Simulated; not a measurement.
# K2MnF4: which magnetic order is lowest

Aim: find out whether K2MnF4 carries moments, and which collinear order costs least.

Method: LDA with U = 4 eV on Mn d; plane-wave spin-polarised DFT, collinear, default PAW files, self-consistent single point.

**1. Starting point**

Symmetry: I4/mmm, No. 139, tetragonal system. Conventional cell: a = 4.155 Å, b = 4.155 Å, c = 13.205 Å, α = 90.00°, β = 90.00°, γ = 90.00°. Nearest to K lie 9 F at 2.57 to 2.94 Å. Mn has 6 F at 2.08 to 2.11 Å nearest. Nearest to F lie 1 Mn at 2.11 Å and 5 K at 2.57 to 2.94 Å. F has 2 Mn at 2.08 Å and 4 K at 2.83 Å nearest. Farther neighbours and most contacts between anions are not listed.

As a file:

```cif
data_structure
_symmetry_space_group_name_H-M 'I4/mmm'
_symmetry_Int_Tables_number 139
_cell_length_a 4.1545
_cell_length_b 4.1545
_cell_length_c 13.2052
_cell_angle_alpha 90.000
_cell_angle_beta 90.000
_cell_angle_gamma 90.000
_cell_volume 227.92
loop_
_atom_site_label
_atom_site_type_symbol
_atom_site_symmetry_multiplicity
_atom_site_Wyckoff_symbol
_atom_site_fract_x
_atom_site_fract_y
_atom_site_fract_z
_atom_site_occupancy
K1 K 4 e 0.00000 0.00000 0.35460 1
Mn1 Mn 2 a 0.00000 0.00000 0.00000 1
F1 F 4 e 0.00000 0.00000 0.15976 1
F2 F 4 c 0.00000 0.50000 0.00000 1
```

**2. Run 1 (ferro +)**

A self-consistent run from these starting moments shows which magnetic state they lead to.

All moments start parallel, the simplest order.

File input.yaml:

```yaml
crystal:
  lattice:
    - [-2.0772624907, 2.0772624907, 6.6026141414]
    - [2.0772624907, -2.0772624907, 6.6026141414]
    - [2.0772624907, 2.0772624907, -6.6026141414]
  atoms:
    - { symbol: K, position: [0.35459956, 0.35459956, 0.0] }
    - { symbol: K, position: [0.64540044, 0.64540044, 0.0] }
    - { symbol: Mn, position: [0.0, 0.0, 0.0], spin: 4.5 }
    - { symbol: F, position: [0.15976346, 0.15976346, 0.0] }
    - { symbol: F, position: [0.84023654, 0.84023654, 0.0] }
    - { symbol: F, position: [0.5, 0.0, 0.5] }
    - { symbol: F, position: [0.0, 0.5, 0.5] }
magnetization:
  spin_polarized: true
kpoints:
  mp_grid: { grid: [8, 8, 8] }
hamiltonian:
  xc: lda
  hubbard:
    sites: [{ species: Mn, l: d, u_eff: 4.0 }]
    projectors: ortho-atomic
scf:
  occupations: { method: fermi_dirac, width: 0.1 }
checkpoint:
  write: ground.run
  compress: false
  write_wavefunctions: false
  write_every: 100000
output:
  write_density: true
  write_potential: true
  elf: true
  volumetric_format: npy
```

Run with:

```bash
dft run input.yaml --threads 4 --pin off --max-ram 8192MiB --backend cpu --events-out ev --progress --plain --runs-dir out
```

Numbers of over 12 decimals in the logs are rounded to 6 here.

Output:

```text
basis.fft_grid_basis auto: the FFT boxes are laid along the combinations [[1, -1, 0], [0, 1, 0], [1, 0, 1]] of the cell's own vectors, 5.875, 7.227 and 4.155 Å long. The dense box has 40×50×30 points. Along the cell's own vectors, as sized, it would have 50×50×50, 2.08 times as many. Of the 16 symmetry operations that the crystal satisfies within crystal.symmetry.tolerance (time reversal apart; of a slab, those that  [...]
Engine: dft, aarch64-unknown-linux-gnu
Pseudopotentials: kind: paw
Pseudopotential: K, paw, valence charge 9, recommended cutoff 420 eV (normal), K.paw
Pseudopotential: Mn, paw, valence charge 15, recommended cutoff 420 eV (normal), Mn.paw
Pseudopotential: F, paw, valence charge 7, recommended cutoff 420 eV (normal), F.paw
Functional definition: SPW92
  exchange = slater_x
  correlation = pw_c
Crystal: 7 atoms, lattice volume = 113.962 Å³
Basis set: ecut = 420 eV, 2195 PW (Γ), FFT grids on a1−a2, a2, a1+a3
Bands: 40, of which v1, the nominal top of the filled ones, is band 31 counted from 1 (30 counted from 0)
Symmetry: 16 space group operations
Space group: I4/mmm (ITA 139), of the structure as read, at distance tolerance 4.8e-5 Å
Magnetic group: BNS 139.531 (UNI 1191), of the structure as read, at distance tolerance 4.8e-5 Å
k-points: 59 of 512
Non-local potential: K, projectors of the file, l = 0: 3, l = 1: 2, l = 2: 2
Non-local potential: Mn, projectors of the file, l = 0: 3, l = 1: 2, l = 2: 3, l = 3: 1
Non-local potential: F, projectors of the file, l = 0: 2, l = 1: 2, l = 2: 1
PAW form: soft (Blöchl's): semilocal exchange-correlation on the pseudo side does not see the compensation charge
PAW frozen core: K, regenerated for the run's functional, and the local potential with it (the file was generated under x = pbe(κ = 0.804, μ = 0.219515), c = pbe(β = 0.066725))
PAW frozen core: Mn, regenerated for the run's functional, and the local potential with it (the file was generated under x = pbe(κ = 0.804, μ = 0.219515), c = pbe(β = 0.066725))
PAW frozen core: F, regenerated for the run's functional, and the local potential with it (the file was generated under x = pbe(κ = 0.804, μ = 0.219515), c = pbe(β = 0.066725))
PAW one-centre angular grid: K, 110 points (default); XC on 64 Gauss nodes
PAW one-centre angular grid: Mn, 590 points (default); XC on 64 Gauss nodes
PAW one-centre angular grid: F, 110 points (default); XC on 64 Gauss nodes
Initial density: superposition of atomic densities (chi_scale 0.1, normalization cell, long waves kept (reshape's long-wave potential 0.09 eV rms))
Starting moments: Σ|m| = 4.5 μB on 1 of 7 sites
Initial wavefunctions: pseudopotential atomic-orbital guess
Functional: x = slater, c = lda
SCF iter   1: F=—  HF=-10033.989236 eV  |F-HF|=—  |Δ(HF+E_count)|=         —  Δρ=3.41e-1 (↑1.56e-1 ↓3.41e-1)  dr2=2.63e2  dr2_m=1.38e1  M=1.727 μB ∫|m|=1.730 μB  β_m=0.30  ethr=3.10e-3  ⟨swp⟩=8.6  Hψ=21734  notcnv=0
preconditioner: auto → Kerker (q_TF=auto, 2.458 Å⁻¹)  [metal: Δε(μ)=0.001 eV  Ē_g=13.341 eV  σ=0.100 eV  W_gap=0.00  n_scr=32 (ndim 8)  ℏωp=24.3 eV  f_vac=0.047  D(μ)=13.08/eV (n_scr^D=172)]
spin=Collinear: Kerker preconditioning applied to the charge; magnetization (m = ρ↑ − ρ↓) channel mixes plain (no charge-response kernel on spin).
SCF iter   2: F=—  HF=-10015.802472 eV  |F-HF|=—  |Δ(HF+E_count)|=    1.82e1  Δρ=7.82e-2 (↑4.40e-2 ↓7.82e-2)  dr2=7.33e0  dr2_m=1.51e0  M=4.943 μB ∫|m|=4.943 μB  β_m=1.00  ethr=3.10e-3  ⟨swp⟩=6.1  Hψ=17368  notcnv=0  defer=269
SCF iter   3: F=—  HF=-10014.389681 eV  |F-HF|=—  |Δ(HF+E_count)|=    1.41e0  Δρ=3.23e-2 (↑2.26e-2 ↓3.23e-2)  dr2=2.61e0  dr2_m=7.66e-2  M=5.000 μB ∫|m|=5.001 μB  β_m=1.00  ethr=3.10e-3  ⟨swp⟩=4.3  Hψ=11721  notcnv=0  defer=172
SCF iter   4: F=—  HF=-10014.514511 eV  |F-HF|=—  |Δ(HF+E_count)|=   1.25e-1  Δρ=2.09e-2 (↑2.09e-2 ↓9.79e-3)  dr2=8.02e-1  dr2_m=9.07e-2  M=5.000 μB ∫|m|=5.001 μB  β_m=0.30  ethr=3.10e-3  ⟨swp⟩=3.8  Hψ=11163  notcnv=0  defer=298
Mixer restart at iter 4: flushing history
spin-set hold released at iteration 4 (site moments contracting): the magnetisation degrees of freedom join the quasi-Newton model from the next iteration; the mixer history was flushed
SCF iter   5: F=—  HF=-10014.578192 eV  |F-HF|=—  |Δ(HF+E_count)|=   6.37e-2  Δρ=1.02e-2 (↑1.02e-2 ↓5.96e-3)  dr2=3.55e-1  dr2_m=2.91e-2  M=5.000 μB ∫|m|=5.001 μB  β_m=0.51  ethr=1.31e-3  ⟨swp⟩=2.7  Hψ=8773  notcnv=0  defer=287
SCF iter   6: F=—  HF=-10014.755287 eV  |F-HF|=—  |Δ(HF+E_count)|=   1.77e-1  Δρ=3.64e-3 (↑3.41e-3 ↓3.64e-3)  dr2=1.42e-1  dr2_m=1.86e-3  M=5.000 μB ∫|m|=5.002 μB  β_m=0.66  ethr=5.82e-4  ⟨swp⟩=3.2  Hψ=7898  notcnv=0  defer=287
SCF iter   7: F=—  HF=-10014.730892 eV  |F-HF|=—  |Δ(HF+E_count)|=   2.44e-2  Δρ=1.72e-3 (↑1.70e-3 ↓1.72e-3)  dr2=4.52e-2  dr2_m=4.32e-5  M=5.000 μB ∫|m|=5.002 μB  β_m=0.83  ethr=2.33e-4  ⟨swp⟩=3.3  Hψ=6603  notcnv=0  defer=287
SCF iter   8: F=—  HF=-10014.717475 eV  |F-HF|=—  |Δ(HF+E_count)|=   1.34e-2  Δρ=1.33e-3 (↑1.33e-3 ↓1.24e-3)  dr2=1.15e-2  dr2_m=2.96e-4  M=5.000 μB ∫|m|=5.002 μB  β_m=0.76  ethr=7.40e-5  ⟨swp⟩=2.9  Hψ=7982  notcnv=0  defer=290
SCF iter   9: F=—  HF=-10014.713744 eV  |F-HF|=—  |Δ(HF+E_count)|=   3.73e-3  Δρ=3.96e-4 (↑3.71e-4 ↓3.96e-4)  dr2=3.12e-3  dr2_m=1.90e-5  M=5.000 μB ∫|m|=5.002 μB  β_m=0.88  ethr=1.89e-5  ⟨swp⟩=2.2  Hψ=7124  notcnv=0  defer=285
SCF iter  10: F=—  HF=-10014.713038 eV  |F-HF|=—  |Δ(HF+E_count)|=   7.06e-4  Δρ=3.20e-4 (↑3.06e-4 ↓3.20e-4)  dr2=9.42e-4  dr2_m=1.86e-6  M=5.000 μB ∫|m|=5.002 μB  β_m=0.94  ethr=5.11e-6  ⟨swp⟩=2.2  Hψ=5489  notcnv=0  defer=285
SCF iter  11: F=—  HF=-10014.712971 eV  |F-HF|=—  |Δ(HF+E_count)|=   6.69e-5  Δρ=3.39e-4 (↑3.39e-4 ↓3.35e-4)  dr2=4.83e-4  dr2_m=1.38e-6  M=5.000 μB ∫|m|=5.002 μB  β_m=0.82  ethr=1.54e-6  ⟨swp⟩=2.2  Hψ=7342  notcnv=0  defer=285
SCF iter  12: F=—  HF=-10014.712883 eV  |F-HF|=—  |Δ(HF+E_count)|=   8.79e-5  Δρ=7.27e-5 (↑6.92e-5 ↓7.27e-5)  dr2=2.92e-5  dr2_m=6.87e-7  M=5.000 μB ∫|m|=5.002 μB  β_m=0.91  ethr=7.92e-7  ⟨swp⟩=2.0  Hψ=6567  notcnv=0  defer=285
SCF iter  13: F=—  HF=-10014.712886 eV  |F-HF|=—  |Δ(HF+E_count)|=   3.30e-6  Δρ=2.46e-5 (↑2.46e-5 ↓2.32e-5)  dr2=4.52e-6  dr2_m=6.68e-9  M=5.000 μB ∫|m|=5.002 μB  β_m=0.96  ethr=4.78e-8  ⟨swp⟩=2.0  Hψ=6846  notcnv=0  defer=286
SCF iter  14: F=—  HF=-10014.712886 eV  |F-HF|=—  |Δ(HF+E_count)|=   5.41e-8  Δρ=2.26e-5 (↑2.26e-5 ↓1.06e-5)  dr2=6.22e-7  dr2_m=7.01e-8  M=5.000 μB ∫|m|=5.002 μB  β_m=0.90  ethr=7.40e-9  ⟨swp⟩=2.2  Hψ=7153  notcnv=0  defer=286
SCF iter  15: F=—  HF=-10014.712886 eV  |F-HF|=—  |Δ(HF+E_count)|=   7.67e-8  Δρ=4.98e-6 (↑4.98e-6 ↓4.60e-6)  dr2=1.14e-7  dr2_m=1.69e-9  M=5.000 μB ∫|m|=5.002 μB  β_m=0.90  ethr=1.02e-9  ⟨swp⟩=2.0  Hψ=8012  notcnv=0  defer=286
SCF iter  16: F=-10014.712886 eV  HF=-10014.712886 eV  |F-HF|=7.73e-10  |Δ(HF+E_count)|=   1.90e-9  Δρ=2.44e-6 (↑2.44e-6 ↓2.37e-6)  dr2=2.54e-8  dr2_m=7.61e-11  M=5.000 μB ∫|m|=5.002 μB  ethr=1.64e-10  ⟨swp⟩=11.0  Hψ=17745  notcnv=0
SCF 1 converged in 16 iterations: F = -10014.712886 eV  dr2 = 2.54e-8
  greatest PAW one-centre occupation: 1.006 electrons in one spin orbital (limit 2), on the Mn atom at site 2 (counted from 0), in its partial waves of l = 1
SCF converged after 16 iterations
Magnetization: 5.0000 μB (33.0000 up, 28.0000 down)
Absolute magnetization: 5.0018 μB (∫|ρ↑−ρ↓|, with the PAW one-centre terms)
Spin contamination: 0.0032 ħ² per cell (⟨S²⟩ above its minimum at these occupations)
Per-site moments (μB) at R_I (Å): [(0.000839845, 1.061303), (0.000839845, 1.061303), (4.167421, 0.856871), (0.032290, 0.870257), (0.032290, 0.870257), (0.059849, 0.856871), (0.059849, 0.856871)]
Free energy (F): -10014.712886 eV
Harris-Foulkes:  -10014.712886 eV  (|F-HF|=7.73e-10)
Internal energy: -10014.712886 eV  (E = F + TS)
E sigma→0 (E₀):  -10014.712886 eV
Entropy (-TS):   -0.000000 eV (-0.000 meV/atom)
Fermi energy:    6.357326 eV
--- Per-component energies (eV) ---
  E_band       = -691.821502
  E_kinetic    = 1626.251903
  E_local      = -6792.881534  (includes V_loc(G=0)·N_el)
  E_nonlocal   = 593.838947
  E_hartree    = 2700.899944
  E_xc         = -687.758407
  E_vxc        = -872.260008  (∫ρ·V_xc dr)
  E_hubbard    = 0.521481  (on-site DFT+U / exact-exchange correction)
  E_vhub       = -9.464968  (the Hubbard potential's part of the band-sum identity)
  E_paw        = -3485.542578  (= ΣΔE_a)
  E_vpaw       = -639.118649  (= ΣTr[D̂ρ^β])
  E_aug_tail   = 0.008033  (compensation charges beyond the density's cutoff)
  E_ewald      = -3971.402635
  E_core_change = 1.351960  (= ΣΔE_core)
  E_smearing   = -0.000000  (= −TS)
  E_closure    = 0.000000  (closes the sum)
  Σ components = -10014.712886   (vs F -10014.712886, Δ=0.00e0)
--- Band table (eV; the first three rows and the last of 118) ---
  k-point 0 ↑: bands = [... 27 lower, 1.5983, 1.5983, 2.2174, 2.3788, 2.3788, 3.4036, 7.4486, 10.8726, ... 5 higher]
  k-point 1 ↑: bands = [... 27 lower, 1.5310, 1.8293, 2.4071, 2.4090, 2.7951, 3.6336, 7.9432, 11.0049, ... 5 higher]
  k-point 2 ↑: bands = [... 27 lower, 1.4820, 2.3420, 2.5248, 2.5326, 3.8109, 4.0275, 9.1496, 11.1180, ... 5 higher]
  k-point 58 ↓: bands = [... 27 lower, 1.5715, 8.7989, 9.1162, 9.1369, 9.4614, 9.4614, 9.8882, 10.3779, ... 5 higher]
Occupation matrices written to <dir>
```

The job ended after 19 s (4 threads of Arm Neoverse V1, shared host; peak memory 0.72 GiB).

Site moment by atom:

```tsv
atom	site moment (μB)
K1	0.00
K2	0.00
Mn3	4.17
F4	0.03
F5	0.03
F6	0.06
F7	0.06
```

The run ends ferromagnetic, with moments up to 4.17 μB.

Spin density in the ac plane of the conventional cell at fractional y = 0.000, with atoms of K and Mn and F within 0.2 Å of it.

Ten even steps from '0' (0.0 e/Å³) to '9' (6.7 e/Å³), each cell a mean:
```
63000000000015
00000000000000
00000000000000
00000000000000
00000000000000
00000000000000
00000000000000
00000000000000
00000000000000
00000000000000
00000000000000
00000000000000
00000000000000
00000000000000
00000000000000
00000000000000
00000000000000
00000000000000
00000000000000
00000000000000
00000000000000
00000000000000
10000000000001
94100000000027
```
Columns run along a (4.2 Å), rows up along c (13.2 Å), edges of the conventional cell, whose origin can differ from the input's. Atoms in or near the plane, at fractional coordinates: K at (0.00, 0.35), K at (0.00, 0.65), Mn at (0.00, 0.00), F at (0.00, 0.16), F at (0.00, 0.84), F at (0.50, 0.50), F at (0.50, 0.00).

Valence density in the ac plane of the conventional cell at fractional y = 0.000, with atoms of K and Mn and F within 0.2 Å of it. It is the smooth field of the valence electrons, not physical close to the nuclei.

Values in e/Å³, 24 rows by 14 columns, each cell a mean:
```
14  7  2  0  1  2  5  7  4  1  0  1  3 10
 1  1  0  0  0  0  0  1  0  0  0  0  0  1
 2  1  0  0  0  0  0  0  0  0  0  0  1  2
11  6  1  0  0  0  0  0  0  0  0  1  3  9
 5  3  1  0  0  0  0  0  0  0  0  0  1  4
 0  0  0  0  0  0  0  0  0  0  0  0  0  0
 1  0  0  0  0  0  0  0  0  0  0  0  0  0
 3  2  1  0  0  0  0  0  0  0  0  1  2  3
 4  4  2  1  0  0  0  0  0  0  0  1  3  4
 2  2  1  0  0  0  0  0  0  0  0  0  1  2
 0  0  0  0  0  0  1  1  1  0  0  0  0  0
 0  0  0  0  1  3  8 10  5  1  0  0  0  0
 0  0  0  0  0  2  5  7  4  1  0  0  0  0
 1  0  0  0  0  0  0  1  0  0  0  0  0  0
 3  2  1  0  0  0  0  0  0  0  0  1  2  3
 4  4  2  1  0  0  0  0  0  0  0  1  3  4
 2  2  1  0  0  0  0  0  0  0  0  0  1  2
 0  0  0  0  0  0  0  0  0  0  0  0  0  0
 1  1  0  0  0  0  0  0  0  0  0  0  0  1
 8  4  1  0  0  0  0  0  0  0  0  1  2  7
 9  4  1  0  0  0  0  0  0  0  0  1  2  7
 1  1  0  0  0  0  0  0  0  0  0  0  0  1
 2  1  0  0  0  1  1  1  1  0  0  0  1  2
20 10  2  1  1  3  8 10  5  1  0  1  5 16
```
Columns run along a (4.2 Å), rows up along c (13.2 Å), edges of the conventional cell, whose origin can differ from the input's. Atoms in or near the plane, at fractional coordinates: K at (0.00, 0.35), K at (0.00, 0.65), Mn at (0.00, 0.00), F at (0.00, 0.16), F at (0.00, 0.84), F at (0.50, 0.50), F at (0.50, 0.00).

ELF in the ac plane of the conventional cell at fractional y = 0.000, with atoms of K and Mn and F within 0.2 Å of it. It is the smooth field of the valence electrons, not physical close to the nuclei.

Values, 24 rows by 14 columns, each cell a mean:
```
0.72 0.58 0.33 0.14 0.39 0.73 0.74 0.72 0.76 0.61 0.22 0.19 0.46 0.67
0.27 0.22 0.14 0.08 0.15 0.37 0.54 0.58 0.48 0.26 0.09 0.10 0.17 0.25
0.64 0.61 0.48 0.26 0.08 0.05 0.08 0.09 0.06 0.05 0.14 0.36 0.56 0.63
0.59 0.76 0.76 0.56 0.24 0.04 0.01 0.01 0.02 0.11 0.38 0.68 0.79 0.69
0.74 0.77 0.70 0.50 0.23 0.05 0.01 0.00 0.02 0.12 0.36 0.61 0.75 0.76
0.37 0.33 0.24 0.15 0.06 0.02 0.00 0.00 0.01 0.03 0.10 0.19 0.29 0.35
0.46 0.42 0.30 0.15 0.04 0.01 0.00 0.00 0.00 0.02 0.08 0.22 0.36 0.45
0.81 0.84 0.80 0.60 0.22 0.03 0.00 0.00 0.01 0.08 0.39 0.72 0.84 0.83
0.67 0.81 0.86 0.70 0.27 0.03 0.01 0.01 0.01 0.09 0.48 0.81 0.86 0.75
0.84 0.82 0.68 0.35 0.09 0.09 0.18 0.21 0.14 0.07 0.18 0.51 0.77 0.83
0.43 0.32 0.15 0.09 0.28 0.55 0.68 0.70 0.64 0.43 0.17 0.09 0.22 0.38
0.02 0.02 0.06 0.30 0.64 0.79 0.71 0.63 0.76 0.75 0.50 0.16 0.03 0.02
0.07 0.05 0.05 0.23 0.57 0.76 0.75 0.72 0.77 0.70 0.41 0.11 0.03 0.06
0.63 0.52 0.29 0.11 0.16 0.38 0.55 0.58 0.49 0.28 0.10 0.17 0.40 0.58
0.81 0.84 0.78 0.49 0.13 0.04 0.08 0.09 0.06 0.05 0.27 0.66 0.84 0.83
0.67 0.82 0.86 0.71 0.29 0.03 0.01 0.01 0.01 0.11 0.50 0.81 0.86 0.75
0.81 0.80 0.71 0.47 0.15 0.02 0.00 0.00 0.01 0.05 0.29 0.60 0.77 0.80
0.28 0.24 0.16 0.07 0.02 0.01 0.00 0.00 0.00 0.01 0.04 0.11 0.20 0.27
0.56 0.51 0.41 0.26 0.11 0.03 0.00 0.00 0.01 0.06 0.17 0.33 0.46 0.54
0.68 0.78 0.75 0.56 0.26 0.06 0.01 0.00 0.02 0.13 0.40 0.67 0.79 0.74
0.65 0.76 0.73 0.49 0.19 0.04 0.01 0.01 0.02 0.08 0.32 0.62 0.77 0.71
0.48 0.44 0.32 0.16 0.06 0.09 0.18 0.21 0.14 0.07 0.09 0.23 0.39 0.47
0.37 0.29 0.16 0.09 0.23 0.52 0.68 0.70 0.63 0.39 0.13 0.11 0.22 0.34
0.81 0.68 0.39 0.16 0.43 0.76 0.70 0.63 0.75 0.66 0.24 0.22 0.54 0.76
```
Columns run along a (4.2 Å), rows up along c (13.2 Å), edges of the conventional cell, whose origin can differ from the input's. Atoms in or near the plane, at fractional coordinates: K at (0.00, 0.35), K at (0.00, 0.65), Mn at (0.00, 0.00), F at (0.00, 0.16), F at (0.00, 0.84), F at (0.50, 0.50), F at (0.50, 0.00).

[end of part 1 of 2]

[Logs and program files are shortened in this print: banners, set-up blocks, solver, clock and traceback lines can be left out without a mark of their own.]

[Logs are printed without paths, hosts, clocks, repeated set-up lines and the standing remarks that a program may print on its own settings, such as how far it seeks lower states.]

[Hosts, paths, dates, database ids (printed as entryN), source tags and the programs' standing remarks are cut or masked in the printed files.]

[Where a cell is said to come from a database of computed structures, the database is the Materials Project.]
